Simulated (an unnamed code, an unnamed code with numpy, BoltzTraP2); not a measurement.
# AlN: band edges, effective masses and transport, part 2 of 2

How do electrons and holes move in AlN? Find the band edges, their curvature and the transport coefficients against doping.

unnamed code; DFT PBEsol, scalar-relativistic, plane waves, PAW.

So far, gap on the ground-state mesh (eV): step 2 (a first look on a coarse mesh) 3.20; step 5 (k-mesh 10×10×10, smearing width 0.01 eV, other band count) 3.20. Also hole density-of-states mass at 300 K (m_e): step 6 (Boltzmann transport at constant relaxation time) 8.57.

**7. BoltzTraP2**

A public code on the same bands checks the own sums.

This step: DFT PBEsol, scalar-relativistic, plane waves, PAW; rigid bands, constant relaxation time (BoltzTraP2 26.3.1).

Started as:

```bash
$ btp2 -vv -n 4 interpolate -m 10 -e -0.13 -E 0.13 boltztrap.boltztrap
$ btp2 -vv -n 4 integrate interpolation.bt2 300:801:250
```

Elapsed: 13 s, on 4 threads of Arm Neoverse V1, shared host; peak memory 0.95 GiB.

Resolved: 1.6 or more steps of the interpolation mesh to the thermal or Fermi wavevector, and some 400 points in the thermal shell; interpolated between the rows of .condtens and .halltens to the stated doping; x, y and z agree. Transport, by row:

| T (K) | doping (cm^-3, + holes) | mu - E_VBM (eV) | S x (uV/K) | sigma/tau x (1/(Ω m s)) | kappa_e/tau x (W/(m K s)) | R_H xyz, B along z (cm³/C) | resolved by the mesh |
| --- | --- | --- | --- | --- | --- | --- | --- |
| 300 | -1.00e21 | 3.631 | -26 | 6.64e19 | 4.80e14 | -0.00615 | yes |
| 300 | -3.00e20 | 3.396 | -52.7 | 2.13e19 | 1.51e14 | -0.0206 | no |
| 300 | -1.00e20 | 3.289 | -101 | 7.36e18 | 4.81e13 | -0.0614 | no |
| 300 | -3.00e19 | 3.226 | -182 | 2.28e18 | 1.30e13 | -0.2 | no |
| 300 | -1.00e19 | 3.187 | -269.8 | 7.53e17 | 4.24e12 | -0.61 | yes |
| 300 | -1.00e18 | 3.123 | -463.5 | 7.49e16 | 4.22e11 | -6.14 | yes |
| 300 | 1.00e18 | 0.1668 | 734.1 | 2.21e16 | 1.08e11 | 4.52 | yes |
| 300 | 1.00e19 | 0.1071 | 535.9 | 2.21e17 | 1.09e12 | 0.452 | yes |
| 300 | 3.00e19 | 0.0783 | 441.5 | 6.61e17 | 3.28e12 | 0.15 | yes |
| 300 | 1.00e20 | 0.0459 | 338.8 | 2.19e18 | 1.10e13 | 0.0449 | yes |
| 300 | 3.00e20 | 0.0138 | 247.1 | 6.47e18 | 3.34e13 | 0.0148 | yes |
| 300 | 1.00e21 | -0.0303 | 152.9 | 2.07e19 | 1.16e14 | 0.0043 | yes |
| 550 | -1.00e21 | 3.626 | -44.9 | 6.62e19 | 8.59e14 | -0.00615 | yes |
| 550 | -3.00e20 | 3.388 | -92.8 | 2.13e19 | 2.54e14 | -0.0205 | yes |
| 550 | -1.00e20 | 3.271 | -160.5 | 7.29e18 | 8.02e13 | -0.0612 | no |
| 550 | -3.00e19 | 3.189 | -253 | 2.22e18 | 2.30e13 | -0.203 | yes |
| 550 | -1.00e19 | 3.13 | -344.4 | 7.41e17 | 7.54e12 | -0.609 | yes |
| 550 | -1.00e18 | 3.017 | -541.2 | 7.42e16 | 7.47e11 | -6.1 | yes |
| 550 | 1.00e18 | 0.3413 | 805.1 | 2.04e16 | 1.86e11 | 4.33 | yes |
| 550 | 1.00e19 | 0.2321 | 607 | 2.04e17 | 1.88e12 | 0.433 | yes |
| 550 | 3.00e19 | 0.1797 | 512.5 | 6.12e17 | 5.64e12 | 0.144 | yes |
| 550 | 1.00e20 | 0.1216 | 409.2 | 2.04e18 | 1.89e13 | 0.0432 | yes |
| 550 | 3.00e20 | 0.0665 | 315.7 | 6.07e18 | 5.71e13 | 0.0143 | yes |
| 550 | 1.00e21 | -0.0013 | 216.2 | 1.99e19 | 1.95e14 | 0.00426 | yes |
| 800 | -1.00e21 | 3.62 | -64.4 | 6.59e19 | 1.20e15 | -0.00615 | yes |
| 800 | -3.00e20 | 3.373 | -125.9 | 2.10e19 | 3.47e14 | -0.0204 | yes |
| 800 | -1.00e20 | 3.243 | -203.2 | 7.18e18 | 1.11e14 | -0.0613 | yes |
| 800 | -3.00e19 | 3.139 | -300.1 | 2.18e18 | 3.25e13 | -0.204 | yes |
| 800 | -1.00e19 | 3.057 | -392.7 | 7.27e17 | 1.07e13 | -0.611 | yes |
| 800 | -1.00e18 | 2.896 | -590.2 | 7.28e16 | 1.07e12 | -6.11 | yes |
| 800 | 1.00e18 | 0.5293 | 849.9 | 1.96e16 | 2.67e11 | 4.23 | yes |
| 800 | 1.00e19 | 0.3704 | 651.9 | 1.96e17 | 2.70e12 | 0.423 | yes |
| 800 | 3.00e19 | 0.2944 | 557.3 | 5.89e17 | 8.13e12 | 0.141 | yes |
| 800 | 1.00e20 | 0.2105 | 453.8 | 1.96e18 | 2.72e13 | 0.0423 | yes |
| 800 | 3.00e20 | 0.1321 | 359.9 | 5.86e18 | 8.20e13 | 0.0141 | yes |
| 800 | 1.00e21 | 0.0396 | 258.8 | 1.94e19 | 2.78e14 | 0.00419 | yes |

Where its mesh resolves the carriers it lies within 2 µV/K of the own sums, in the mean over directions.

**8. Transport again, with the gap or the interpolation changed**

A gap that is too small overstates the minority carriers when hot, so the conduction bands are shifted up rigidly.

This step: DFT PBEsol, scalar-relativistic, plane waves, PAW (unnamed code with numpy post-processing).

Numbers from this step:

| Quantity | Value |
| --- | --- |
| gap used | 5.4 eV |

Mean of the diagonal. The Seebeck coefficient by n-type doping:

```
n-type doping (cm^-3)  300 K (μV/K)  600 K (μV/K)  900 K (μV/K)
               1.0e17          -660          -751          -804
               1.0e18          -462          -552          -606
               3.0e18          -368          -458          -511
               1.0e19          -268          -356          -408
               3.0e19          -181          -264          -315
               1.0e20          -102          -170          -217
               3.0e20         -52.6         -99.6          -138
               1.0e21         -24.7         -48.8         -71.9
```

Mean of the diagonal. Table of Seebeck coefficient by p-type doping:

| p-type doping (cm^-3) | 300 K (μV/K) | 600 K (μV/K) | 900 K (μV/K) |
| --- | --- | --- | --- |
| 1.0e17 | 934 | 1014 | 1063 |
| 1.0e18 | 735 | 816 | 865 |
| 3.0e18 | 641 | 721 | 770 |
| 1.0e19 | 537 | 618 | 666 |
| 3.0e19 | 443 | 523 | 572 |
| 1.0e20 | 340 | 420 | 468 |
| 3.0e20 | 248 | 326 | 374 |
| 1.0e21 | 154 | 226 | 273 |

Settings: bands on 24×24×24 points, 2526 star functions (5 a point), sums on 120×120×120; conduction bands shifted by 2.20 eV, to a gap of 5.40 eV (a typed value near the measured gaps).

For p-type 1e18 cm⁻³ at 900 K the Seebeck coefficient goes from 865 to 865 µV/K.

**9. Summary of results**

```
gap                                                      : 3.196 eV, indirect
valence-band maximum                                     : Γ
conduction-band minimum                                  : X
electron masses (mₑ)                                     : 0.318, 0.318, 0.521
electron valleys                                         : 3
hole masses along [100], from the top branch down (mₑ)   : 1.43, 1.43, 0.312
hole masses along [111], from the top branch down (mₑ)   : 4.35, 4.35, 0.242
Seebeck coefficient at 300 K, n-type 1e19 cm⁻³ (x, y, z) : -268, -268, -268 µV/K
Seebeck coefficient at 300 K, p-type 1e19 cm⁻³ (x, y, z) : 537, 537, 537 µV/K
```

In words: AlN has an indirect gap of 3.20 eV at this level, from Γ to X, with conductivity masses of 0.37 mₑ (from the curvature) for electrons and 1.3 mₑ (thermal average) for holes. The conduction valley is anisotropic: its heaviest mass is 1.6 times its lightest. The valence top is 3-fold degenerate, so holes have several branches whose masses depend on direction. At 1e20 cm⁻³ and 300 K the power factor over τ is larger for holes, by a factor of 3.3; equal relaxation times are assumed, which favours heavy bands. BoltzTraP2 and the finer own interpolation differ by 1 µV/K in the median over 9 shared points, 2 at most. Between 1e17 and 1e18 cm⁻³ the Seebeck coefficient of holes falls by 198 µV/K, the (k/e) ln 10 = 198 µV/K a decade of a non-degenerate gas. Semilocal functionals usually give gaps that are too small, and light masses that are too light along with them. The cell is held at the given size, where this functional leaves a pressure of 1.3 GPa; gaps, masses and elastic constants belong to that cell. Without spin–orbit coupling the valence top is threefold; the coupling would split off one band and change the heavy-hole masses.

[Launcher and loader lines and one remark on files are left out of these logs.]

[Logs are printed without paths, hosts, clocks, repeated set-up lines and the standing remarks that a program may print on its own settings, such as how far it seeks lower states.]

[Hosts, paths, dates, database ids (printed as entryN), source tags and the programs' standing remarks are cut or masked in the printed files.]
